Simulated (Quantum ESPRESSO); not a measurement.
# Ac (Fm-3m): a volume series of phonon spectra, part 2 of 5

Aim: how the vibrations of Ac shift with volume, and the expansion that follows.

Quantum ESPRESSO 7.5; DFT PBE, scalar-relativistic, plane waves, PSlibrary 1.0.0 PAW pseudopotentials.

So far. Step 2 (Probe on a coarse mesh): The start is under 7.0 GPa at this level and looks like a metal on this mesh.

**3. Self-consistent run**

A tight ground state at this cell gives the energy and pressure of this member.

scf.in reads:

```
&CONTROL
  calculation = 'scf'
  prefix      = 'x'
  outdir      = './tmp'
  pseudo_dir  = './pseudo'
  tprnfor     = .true.
  tstress     = .true.
/
&SYSTEM
  ibrav       = 0
  nat         = 1
  ntyp        = 1
  ecutwfc     = 48.0
  ecutrho     = 326.4
  occupations = 'smearing'
  smearing    = 'mv'
  degauss     = 0.02
/
&ELECTRONS
  conv_thr         = 1.0d-12
  mixing_beta      = 0.7
  electron_maxstep = 100
/
ATOMIC_SPECIES
 Ac    227.0277  Ac.upf
CELL_PARAMETERS angstrom
     0.000000000    2.655500000    2.655500000
     2.655500000    0.000000000    2.655500000
     2.655500000    2.655500000    0.000000000
ATOMIC_POSITIONS crystal
 Ac     0.000000000   0.000000000   0.000000000
K_POINTS automatic
 12 12 12 0 0 0
```

The run is started by

```console
OMP_NUM_THREADS=1 mpirun -n 8 pw.x -nk 8 -in scf.in > scf.out
```

The log of the run:

```text
[banner, memory and clock lines left out]
Program PWSCF v.7.5

     file Ac.upf: wavefunction(s)  6D renormalized
     Message from routine setup:
     using ibrav=0 with symmetry is DISCOURAGED, use correct ibrav instead

     G-vector sticks info

     bravais-lattice index     =            0
     lattice parameter (alat)  =       7.0968  a.u.
     unit-cell volume          =     252.7351 (a.u.)^3
     number of atoms/cell      =            1
     number of atomic types    =            1
     number of electrons       =        11.00
     number of Kohn-Sham states=           10
     kinetic-energy cutoff     =      48.0000  Ry
     charge density cutoff     =     326.4000  Ry
     scf convergence threshold =      1.0E-12
     mixing beta               =       0.7000
     number of iterations used =            8  plain     mixing
     Exchange-correlation= SLA  PW   PBX  PBC
                           (   1   4   3   4   0   0   0)

     celldm(1)=   7.096761  celldm(2)=   0.000000  celldm(3)=   0.000000
     celldm(4)=   0.000000  celldm(5)=   0.000000  celldm(6)=   0.000000

     crystal axes: (cart. coord. in units of alat)
               a(1) = (   0.000000   0.707107   0.707107 )
               a(2) = (   0.707107   0.000000   0.707107 )
               a(3) = (   0.707107   0.707107   0.000000 )

     reciprocal axes: (cart. coord. in units 2 pi/alat)
               b(1) = ( -0.707107  0.707107  0.707107 )
               b(2) = (  0.707107 -0.707107  0.707107 )
               b(3) = (  0.707107  0.707107 -0.707107 )

     PseudoPot. # 1 for Ac read from file:
     ./pseudo/Ac.upf
     Pseudo is Projector augmented-wave + core cor, Zval = 11.0
     Shape of augmentation charge: PSQ
     Using radial grid of 1289 points,  8 beta functions with:
                l(1) =   0
                l(2) =   0
                l(3) =   1
                l(4) =   1
                l(5) =   2
                l(6) =   2
                l(7) =   3
                l(8) =   3
     Q(r) pseudized with 0 coefficients

     atomic species   valence    mass     pseudopotential
     Ac               11.00   227.02770     Ac( 1.00)

     48 Sym. Ops., with inversion, found

   Cartesian axes

     site n.     atom                  positions (alat units)
         1        Ac     tau(   1) = (   0.0000000   0.0000000   0.0000000  )

     number of k points=    72  Marzari-Vanderbilt smearing, width (Ry)=  0.0200
                       cart. coord. in units 2pi/alat
        k(    1) = (   0.0000000   0.0000000   0.0000000), wk =   0.0011574
        k(    2) = (   0.0589256   0.0589256  -0.0589256), wk =   0.0092593
        k(    3) = (   0.1178511   0.1178511  -0.1178511), wk =   0.0092593
        k(    4) = (   0.1767767   0.1767767  -0.1767767), wk =   0.0092593
        k(    5) = (   0.2357023   0.2357023  -0.2357023), wk =   0.0092593
        k(    6) = (   0.2946278   0.2946278  -0.2946278), wk =   0.0092593
        k(    7) = (  -0.3535534  -0.3535534   0.3535534), wk =   0.0046296
        k(    8) = (   0.1178511   0.0000000  -0.0000000), wk =   0.0069444
        k(    9) = (   0.1767767   0.0589256  -0.0589256), wk =   0.0277778
        k(   10) = (   0.2357023   0.1178511  -0.1178511), wk =   0.0277778
        k(   11) = (   0.2946278   0.1767767  -0.1767767), wk =   0.0277778
        k(   12) = (   0.3535534   0.2357023  -0.2357023), wk =   0.0277778
        k(   13) = (  -0.2946278  -0.4124790   0.4124790), wk =   0.0277778
        k(   14) = (  -0.2357023  -0.3535534   0.3535534), wk =   0.0277778
        k(   15) = (  -0.1767767  -0.2946278   0.2946278), wk =   0.0277778
        k(   16) = (  -0.1178511  -0.2357023   0.2357023), wk =   0.0277778
[...]
k(   65) = (  -0.2357023  -0.4714045   0.7071068), wk =   0.0277778
        k(   66) = (  -0.1767767  -0.4124790   0.6481812), wk =   0.0555556
        k(   67) = (  -0.1178511  -0.3535534   0.5892557), wk =   0.0277778
        k(   68) = (  -0.1178511  -0.4714045   0.7071068), wk =   0.0277778
        k(   69) = (  -0.0589256  -0.4124790   0.6481812), wk =   0.0555556
        k(   70) = (   0.0000000  -0.3535534   0.5892557), wk =   0.0277778
        k(   71) = (  -0.7071068   0.2357023   0.0000000), wk =   0.0138889
        k(   72) = (  -0.7071068   0.3535534   0.0000000), wk =   0.0069444

     Dense  grid:    25125 G-vectors     FFT dimensions: (  45,  45,  45)

     Smooth grid:    11311 G-vectors     FFT dimensions: (  32,  32,  32)

     Initial potential from superposition of free atoms

     starting charge      10.9915, renormalised to      11.0000
     Starting wfcs are   13 randomized atomic wfcs
     Checking if some PAW data can be deallocated...

     per-process dynamical memory:    30.1 Mb

     Self-consistent Calculation

     iteration #  1     ecut=    48.00 Ry     beta= 0.70
     Davidson diagonalization with overlap
     ethr =  1.00E-02,  avg # of iterations =  5.7

     Threshold (ethr) on eigenvalues was too large:
     Diagonalizing with lowered threshold

     Davidson diagonalization with overlap
     ethr =  4.52E-05,  avg # of iterations =  9.0

     total energy              =    -937.73626809 Ry
     estimated scf accuracy    <       0.00498196 Ry

     iteration #  2     ecut=    48.00 Ry     beta= 0.70
     Davidson diagonalization with overlap
     ethr =  4.53E-05,  avg # of iterations =  2.2

     total energy              =    -937.73732513 Ry
     estimated scf accuracy    <       0.00011826 Ry

     iteration #  3     ecut=    48.00 Ry     beta= 0.70
     Davidson diagonalization with overlap
     ethr =  1.08E-06,  avg # of iterations =  6.3

     total energy              =    -937.73735057 Ry
     estimated scf accuracy    <       0.00000953 Ry

     iteration #  4     ecut=    48.00 Ry     beta= 0.70
     Davidson diagonalization with overlap
     ethr =  8.67E-08,  avg # of iterations =  3.0

     total energy              =    -937.73735335 Ry
     estimated scf accuracy    <       0.00000039 Ry

     iteration #  5     ecut=    48.00 Ry     beta= 0.70
     Davidson diagonalization with overlap
     c_bands:  1 eigenvalues not converged
     ethr =  3.55E-09,  avg # of iterations =  3.3

     total energy              =    -937.73735352 Ry
     estimated scf accuracy    <       0.00000003 Ry

     iteration #  6     ecut=    48.00 Ry     beta= 0.70
     Davidson diagonalization with overlap
     ethr =  2.90E-10,  avg # of iterations =  2.7

     total energy              =    -937.73735353 Ry
     estimated scf accuracy    <          4.9E-11 Ry

[...]
-22.2307  -1.6717  -1.0995  -1.0995   9.7890  13.7389  15.0121  15.0122
    16.5495  16.5495

          k = 0.1768 0.1768-0.1768 (  1405 PWs)   bands (ev):

   -22.1819  -2.2298  -1.1700  -1.1700  10.4706  13.8002  14.9731  14.9731
    16.5885  16.5891

          k = 0.2357 0.2357-0.2357 (  1411 PWs)   bands (ev):

   -22.1324  -2.7282  -1.2390  -1.2390  10.7343  14.6020  14.7516  14.7516
    15.9192  16.9820

          k = 0.2946 0.2946-0.2946 (  1422 PWs)   bands (ev):

   -22.0957  -3.0644  -1.2886  -1.2886  10.7348  14.5594  14.5594  15.3154
    16.1253  17.3774

          k =-0.3536-0.3536 0.3536 (  1404 PWs)   bands (ev):

   -22.0821  -3.1824  -1.3066  -1.3066  10.7127  14.4885  14.4885  15.3444
    16.5985  17.5361

          k = 0.1179 0.0000-0.0000 (  1419 PWs)   bands (ev):

   -22.2617  -1.2088  -1.0846  -1.0846   9.1852  14.0390  14.9557  14.9558
    16.3266  16.3323

          k = 0.1768 0.0589-0.0589 (  1420 PWs)   bands (ev):

   -22.2340  -1.5538  -1.1524  -1.1217   9.7645  13.5689  15.0435  15.1463
    15.8509  17.1699

          k = 0.2357 0.1179-0.1179 (  1406 PWs)   bands (ev):

   -22.1896  -2.0653  -1.2310  -1.1831  10.5071  13.4100  14.7173  15.2224
    16.0627  17.0525

          k = 0.2946 0.1768-0.1768 (  1412 PWs)   bands (ev):

   -22.1403  -2.5673  -1.2992  -1.2677  10.9292  13.9360  14.3019  15.0610
    16.5501  16.6749

          k = 0.3536 0.2357-0.2357 (  1419 PWs)   bands (ev):

   -22.0993  -2.9443  -1.3519  -1.3397  10.9861  13.9834  14.8285  15.0205
    16.3757  17.1964

          k =-0.2946-0.4125 0.4125 (  1425 PWs)   bands (ev):

   -22.0780  -3.1278  -1.4134  -1.3427  10.9640  13.8641  14.6697  15.8228
    16.4331  17.3876

          k =-0.2357-0.3536 0.3536 (  1425 PWs)   bands (ev):

   -22.0825  -3.0888  -1.4363  -1.3077  10.9795  13.9292  14.6414  15.7037
    16.4416  17.2878

          k =-0.1768-0.2946 0.2946 (  1419 PWs)   bands (ev):

   -22.1115  -2.8340  -1.4142  -1.2430  11.0083  14.1684  14.7322  14.7564
    16.4819  16.7753

          k =-0.1179-0.2357 0.2357 (  1417 PWs)   bands (ev):

   -22.1568  -2.4074  -1.3505  -1.1649  10.8591  13.7643  14.5368  14.9806
    16.2237  16.6486

          k =-0.0589-0.1768 0.1768 (  1406 PWs)   bands (ev):

[...]
k =-0.0000-0.1179 0.1179 (  1419 PWs)   bands (ev):

[...]
k = 0.2357 0.0000-0.0000 (  1415 PWs)   bands (ev):

[...]
k = 0.2946 0.0589-0.0589 (  1414 PWs)   bands (ev):

[...]
k = 0.3536 0.1179-0.1179 (  1418 PWs)   bands (ev):

[...]
k = 0.4125 0.1768-0.1768 (  1428 PWs)   bands (ev):

[...]
k =-0.2357-0.4714 0.4714 (  1435 PWs)   bands (ev):

[...]
k =-0.1768-0.4125 0.4125 (  1420 PWs)   bands (ev):

[...]
k =-0.1179-0.3536 0.3536 (  1415 PWs)   bands (ev):

[...]
k =-0.0589-0.2946 0.2946 (  1408 PWs)   bands (ev):

[...]
k = 0.0000-0.2357 0.2357 (  1400 PWs)   bands (ev):

[...]
k = 0.3536 0.0000 0.0000 (  1427 PWs)   bands (ev):

[...]
k = 0.4125 0.0589-0.0589 (  1414 PWs)   bands (ev):

[...]
k = 0.4714 0.1179-0.1179 (  1416 PWs)   bands (ev):

[...]
k =-0.1768-0.5303 0.5303 (  1423 PWs)   bands (ev):

[...]
k =-0.1179-0.4714 0.4714 (  1430 PWs)   bands (ev):

[...]
k =-0.0589-0.4125 0.4125 (  1426 PWs)   bands (ev):

[...]
k = 0.0000-0.3536 0.3536 (  1414 PWs)   bands (ev):

[...]
k = 0.4714 0.0000-0.0000 (  1427 PWs)   bands (ev):

[...]
k = 0.5303 0.0589-0.0589 (  1414 PWs)   bands (ev):

[...]
k =-0.1179-0.5893 0.5893 (  1420 PWs)   bands (ev):

[...]
k =-0.0589-0.5303 0.5303 (  1430 PWs)   bands (ev):

[...]
k = 0.5893 0.0000-0.0000 (  1403 PWs)   bands (ev):

[...]
k = 0.0000-0.5893 0.5893 (  1422 PWs)   bands (ev):

[...]
k =-0.7071 0.0000 0.0000 (  1428 PWs)   bands (ev):

[...]
k = 0.2357 0.1179 0.0000 (  1407 PWs)   bands (ev):

[...]
k = 0.2946 0.1768-0.0589 (  1411 PWs)   bands (ev):

[...]
k = 0.3536 0.2357-0.1179 (  1422 PWs)   bands (ev):

[...]
k = 0.3536 0.1179 0.0000 (  1411 PWs)   bands (ev):

[...]
k = 0.4125 0.1768-0.0589 (  1414 PWs)   bands (ev):

[...]
k = 0.0000-0.2357 0.3536 (  1412 PWs)   bands (ev):

[...]
k = 0.4714 0.1179-0.0000 (  1413 PWs)   bands (ev):

[...]
k =-0.1179-0.5893 0.7071 (  1422 PWs)   bands (ev):

[...]
k =-0.0589-0.5303 0.6482 (  1418 PWs)   bands (ev):

[...]
k =-0.0000-0.4714 0.5893 (  1420 PWs)   bands (ev):

[...]
k =-0.7071 0.1179-0.0000 (  1416 PWs)   bands (ev):

[...]
k =-0.2357-0.4714 0.7071 (  1413 PWs)   bands (ev):

   -22.0669  -2.6846  -1.9454  -1.5192  12.2252  12.8079  13.4016  16.4708
    16.7968  17.5938

          k =-0.1768-0.4125 0.6482 (  1422 PWs)   bands (ev):

   -22.0424  -2.7267  -2.1375  -1.6084  12.3682  12.9245  13.7238  16.1311
    16.9913  17.4872

          k =-0.1179-0.3536 0.5893 (  1422 PWs)   bands (ev):

   -22.0334  -2.7347  -2.2097  -1.6465  12.4133  12.7995  14.3671  15.5944
    16.8671  17.6901

          k =-0.1179-0.4714 0.7071 (  1421 PWs)   bands (ev):

   -22.0305  -2.7539  -2.1006  -1.7561  11.7841  12.5944  14.3399  16.4264
    17.4654  17.6397

          k =-0.0589-0.4125 0.6482 (  1424 PWs)   bands (ev):

   -22.0214  -2.6374  -2.3180  -1.7937  12.0190  13.1501  14.2535  15.4214
    17.4980  17.7632

          k = 0.0000-0.3536 0.5893 (  1424 PWs)   bands (ev):

   -22.0258  -2.5618  -2.4099  -1.7288  12.2658  13.4373  13.8028  15.3913
    17.4553  17.4956

          k =-0.7071 0.2357 0.0000 (  1422 PWs)   bands (ev):

   -22.0171  -2.7612  -2.1560  -1.8597  11.5951  12.5173  15.2562  15.6550
    17.7158  17.8115

          k =-0.7071 0.3536 0.0000 (  1424 PWs)   bands (ev):

   -22.0169  -2.4712  -2.4712  -1.8761  12.1775  13.7817  13.7817  14.8082
    17.7958  17.7960

     the Fermi energy is    13.1016 ev

!    total energy              =    -937.73735353 Ry
     total all-electron energy =    -51408.047212 Ry
     estimated scf accuracy    <          5.5E-13 Ry
     smearing contrib. (-TS)   =      -0.00094466 Ry
     internal energy E=F+TS    =    -937.73640887 Ry

     The total energy is F=E-TS. E is the sum of the following terms:
     one-electron contribution =       2.47550276 Ry
     hartree contribution      =       5.34903325 Ry
     xc contribution           =     -44.83432949 Ry
     ewald contribution        =     -55.27598334 Ry
     one-center paw contrib.   =    -845.45063205 Ry

     convergence has been achieved in   8 iterations

     Forces acting on atoms (cartesian axes, Ry/au):

     atom    1 type  1   force =     0.00000000    0.00000000    0.00000000

     Total force =     0.000000     Total SCF correction =     0.000000

     Computing stress (Cartesian axis) and pressure

          total   stress  (Ry/bohr**3)                   (kbar)     P=       61.68
   0.00041927  -0.00000000  -0.00000000           61.68       -0.00       -0.00
  -0.00000000   0.00041927  -0.00000000           -0.00       61.68       -0.00
  -0.00000000  -0.00000000   0.00041927           -0.00       -0.00       61.68

     XML data file, charge density, pseudopotentials, collected wavefunctions
```

Run time: 5.8 s. Hardware: 8 MPI ranks of Arm Neoverse V1, shared host; 46 s of CPU time.

This step gave:

- pressure: 6.168 GPa

(Continued in part 3 of 5.)

[Logs are printed without paths, hosts, clocks, repeated set-up lines and the standing remarks that a program may print on its own settings, such as how far it seeks lower states.]

[Hosts, paths, dates, database ids (printed as entryN), source tags and the programs' standing remarks are cut or masked in the printed files.]

[A step with changed settings may run another functional than the one named; its input shows which.]

[Pressures of single members of a volume series are the stress at the run's cutoff; with an incomplete basis they can lie off −dE/dV of the same runs, and they are not shown converged.]
